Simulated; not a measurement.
# Straining TiO2 (Pbcn): density functionals against G0W0, part 3 of 3

Does the cheap functional get the change of gap under strain right for TiO2 (Pbcn)?

A semilocal functional, HSE06 and G0W0, plane waves, PAW. Known limits of the many-body steps: not at the basis limit; coarse k mesh.

So far. Step 20 (Biaxial in xy -0.5 %: G0W0): The gap on the mesh goes from 2.56 eV to 4.10 eV, a correction of +1.53 eV. Between the two edge states, bare exchange in place of the xc potential would open the gap by 12.73 eV, and correlation takes back 11.20 eV. Step 21 (Biaxial in xy -0.5 %: HSE06): The gap stands +1.61 eV against LDA.

## (23) Uniaxial along x -0.5 %: LDA

input.yaml reads:

```yaml
crystal:
  lattice:
    - [4.5226228022, 0.0, 0.0]
    - [0.0, 5.51961944, 0.0]
    - [0.0, 0.0, 4.90919686]
  atoms:
    - { symbol: Ti, position: [0.5, 0.6729646261, 0.75] }
    - { symbol: Ti, position: [0.0, 0.8270353739, 0.25] }
    - { symbol: Ti, position: [0.5, 0.3270353739, 0.25] }
    - { symbol: Ti, position: [0.0, 0.1729646261, 0.75] }
    - { symbol: O, position: [0.7271634211, 0.6210825866, 0.0821534767] }
    - { symbol: O, position: [0.2271634211, 0.8789174134, 0.9178465233] }
    - { symbol: O, position: [0.7728365789, 0.8789174134, 0.5821534767] }
    - { symbol: O, position: [0.2728365789, 0.6210825866, 0.4178465233] }
    - { symbol: O, position: [0.7271634211, 0.3789174134, 0.5821534767] }
    - { symbol: O, position: [0.2271634211, 0.1210825866, 0.4178465233] }
    - { symbol: O, position: [0.7728365789, 0.1210825866, 0.0821534767] }
    - { symbol: O, position: [0.2728365789, 0.3789174134, 0.9178465233] }
kpoints:
  mp_grid: { grid: [6, 4, 6] }
  band_path:
    path:
      - [0.0, 0.0, 0.0]
      - [0.5, 0.0, 0.0]
      - [0.5, 0.5, 0.0]
      - [0.0, 0.5, 0.0]
      - [0.0, 0.0, 0.5]
      - [0.5, 0.0, 0.5]
      - [0.5, 0.5, 0.5]
      - [0.0, 0.5, 0.5]
    npoints: 1
hamiltonian:
  xc: lda
  pseudopotentials: { kind: paw, paw: { folder: soft_1 }, xc_functional: pbe }
scf:
  occupations: { method: fermi_dirac, width: 0.02 }
  n_extra_bands: 8
output:
  eigenvalues: true
  forces: true
  stress: true
```

Launch:

```bash
> dft run input.yaml --threads 2 --pin off --max-ram 92160MiB --backend cuda --events-out ev --progress --plain --runs-dir out --devices 1 --max-vram 13GiB
```

It took 9.4 s on 1 × NVIDIA H100 80GB HBM3 (shared by 6 runs) with 2 threads of AMD EPYC 7R13 (Zen 3), shared host; peak memory 0.97 GiB.

This step gave:

| Quantity | Value |
| --- | --- |
| pressure | -7.515 GPa |
| gap | 2.555 eV |
| valence top at | Γ |
| conduction bottom at | Z |
| least direct gap | 2.618 eV |

The gap is indirect, with the least direct gap 0.06 eV higher. The pressure of -8 GPa says that this functional would shrink the cell; it is kept.

## (24) Uniaxial along x -0.5 %: G0W0

This step: G0W0 on LDA, plane waves, PAW; PAW set soft_1.

input.yaml, the sections that differ from step 23:

```yaml
kpoints:
  mp_grid: { grid: [4, 2, 4] }
scf:
  occupations: { method: fixed }
gw:
  n_empty_bands: 463
  ecut_chi: 140
  qp_bands: [v4, c4]
  qp_kpoints: band_edges
  screening: { model: contour_deformation }
# crystal, hamiltonian: as in step 23
# output: removed
```

Elapsed: 31 s, on 1 × NVIDIA H100 80GB HBM3 (shared by 6 runs) with 2 threads; peak memory 2.1 GiB.

This step gave:

```
bands summed                                 : 511
RPA ε∞ on this mesh (eigenvalues)            : 6.585, 7.600, 8.008
plane waves in the screening matrix          : 463
G0W0 gap on the mesh                         : 4.082 eV
k of the valence top                         : 0, 0, 0
k of the conduction bottom                   : 0, 0, -0.5
starting gap on the mesh                     : 2.554 eV
least direct G0W0 gap on the computed points : 4.228 eV
```

The gap on the mesh goes from 2.55 eV to 4.08 eV, a correction of +1.53 eV. Between the two edge states, bare exchange in place of the xc potential would open the gap by 12.73 eV, and correlation takes back 11.20 eV.

## (25) Uniaxial along x -0.5 %: HSE06

This step: DFT, HSE06, plane waves, PAW; PAW set soft_1.

Edit input.yaml of step 24 so:

```diff
@@ -20,12 +20,24 @@
   mp_grid: { grid: [4, 2, 4] }
+  band_path:
+    path:
+      - [0.0, 0.0, 0.0]
+      - [0.5, 0.0, 0.0]
+      - [0.5, 0.5, 0.0]
+      - [0.0, 0.5, 0.0]
+      - [0.0, 0.0, 0.5]
+      - [0.5, 0.0, 0.5]
+      - [0.5, 0.5, 0.5]
+      - [0.0, 0.5, 0.5]
+    npoints: 1
 hamiltonian:
-  xc: lda
-  pseudopotentials: { kind: paw, paw: { folder: soft_1 }, xc_functional: pbe }
+  xc: hse06
+  pseudopotentials: { kind: paw, paw: { folder: soft_1 } }
 scf:
   occupations: { method: fixed }
-gw:
-  n_empty_bands: 463
-  ecut_chi: 140
-  qp_bands: [v4, c4]
-  qp_kpoints: band_edges
-  screening: { model: contour_deformation }
+  n_extra_bands: 8
+output:
+  eigenvalues: true
+  write_density: true
+  write_potential: true
+  elf: true
+  volumetric_format: npy
```

Wall time 38 s (1 × NVIDIA H100 80GB HBM3 (shared by 6 runs) with 2 threads); peak memory 1.5 GiB.

This step gave:

* gap: 4.156 eV
* valence top at: Γ
* conduction bottom at: Z
* least direct gap: 4.223 eV

The gap stands +1.60 eV against LDA.

## (26) Gaps under strain

Gaps in eV; G0W0 is the start's gap plus the shift on one mesh and one count of bands for all cells.

| strain | LDA | G0W0@LDA | HSE06 | change, LDA | change, G0W0@LDA | change, HSE06 |
| --- | --- | --- | --- | --- | --- | --- |
| unstrained | 2.53 | 4.07 | 4.16 | - | - | - |
| hydrostatic +3.0 % | 2.26 | 3.76 | 3.84 | −0.265 | −0.307 | −0.320 |
| hydrostatic -0.5 % | 2.59 | 4.13 | 4.20 | +0.066 | +0.064 | +0.050 |
| uniaxial along z +1.0 % | 2.46 | 3.98 | 4.08 | −0.070 | −0.088 | −0.076 |
| biaxial in xy -0.5 % | 2.57 | 4.10 | 4.17 | +0.036 | +0.027 | +0.018 |
| uniaxial along x -0.5 % | 2.55 | 4.08 | 4.16 | +0.026 | +0.011 | +0.001 |

## (27) Results

```json
{
 "unstrained": "LDA 2.53, G0W0@LDA 4.07, HSE06 4.16 eV",
 "hydrostatic +3.0 %": "LDA 2.26, G0W0@LDA 3.76, HSE06 3.84 eV",
 "hydrostatic -0.5 %": "LDA 2.59, G0W0@LDA 4.13, HSE06 4.20 eV",
 "uniaxial along z +1.0 %": "LDA 2.46, G0W0@LDA 3.98, HSE06 4.08 eV",
 "biaxial in xy -0.5 %": "LDA 2.57, G0W0@LDA 4.10, HSE06 4.17 eV",
 "uniaxial along x -0.5 %": "LDA 2.55, G0W0@LDA 4.08, HSE06 4.16 eV"
}
```

What this shows: Hydrostatic +3.0 %: the G0W0@LDA gap changes by −0.31 eV. Hydrostatic -0.5 %: the G0W0@LDA gap changes by +0.06 eV. Uniaxial along z +1.0 %: the G0W0@LDA gap changes by −0.09 eV. Biaxial in xy -0.5 %: the G0W0@LDA gap changes by under 0.03 eV, which these settings can't resolve. The slope for hydrostatic strain is −0.106 eV for each per cent, between hydrostatic -0.5 % and hydrostatic +3.0 %. The slope for uniaxial z strain is −0.088 eV for each per cent, between unstrained and uniaxial along z +1.0 %. LDA misses the unstrained G0W0@LDA gap by −1.54 eV but its changes by 0.043 eV at most. HSE06 misses the unstrained G0W0@LDA gap by +0.08 eV but its changes by 0.014 eV at most. Levels are read on the mesh, at the zone's corners and at the band edges found on the unstrained path, so a valley that moves off them is missed. The count of screening plane waves jumps between cells, which leaves noise of a few hundredths of an eV in G0W0. The 4×2×4 mesh is coarse for this cell (its supercell is 11 Å along the shortest edge). The RPA ε∞ on it, from the LDA start, is 6.55, 7.60 and 8.06; such meshes misread the long-range screening, most where the gap is narrow.

[Paths, hosts, dates, memory and timing lines, banners, echoed tables and standing remarks are left out of the program output.]

[Logs are printed without paths, hosts, clocks, repeated set-up lines and the standing remarks that a program may print on its own settings, such as how far it seeks lower states.]

[Runs of the session that timed out or met a known fault of the program may be left out.]

[Cells called generated may have been cut or substituted from an entry of the Crystallography Open Database or the Materials Project.]

[Hosts, paths, dates, database ids (printed as entryN), source tags and the programs' standing remarks are cut or masked in the printed files.]
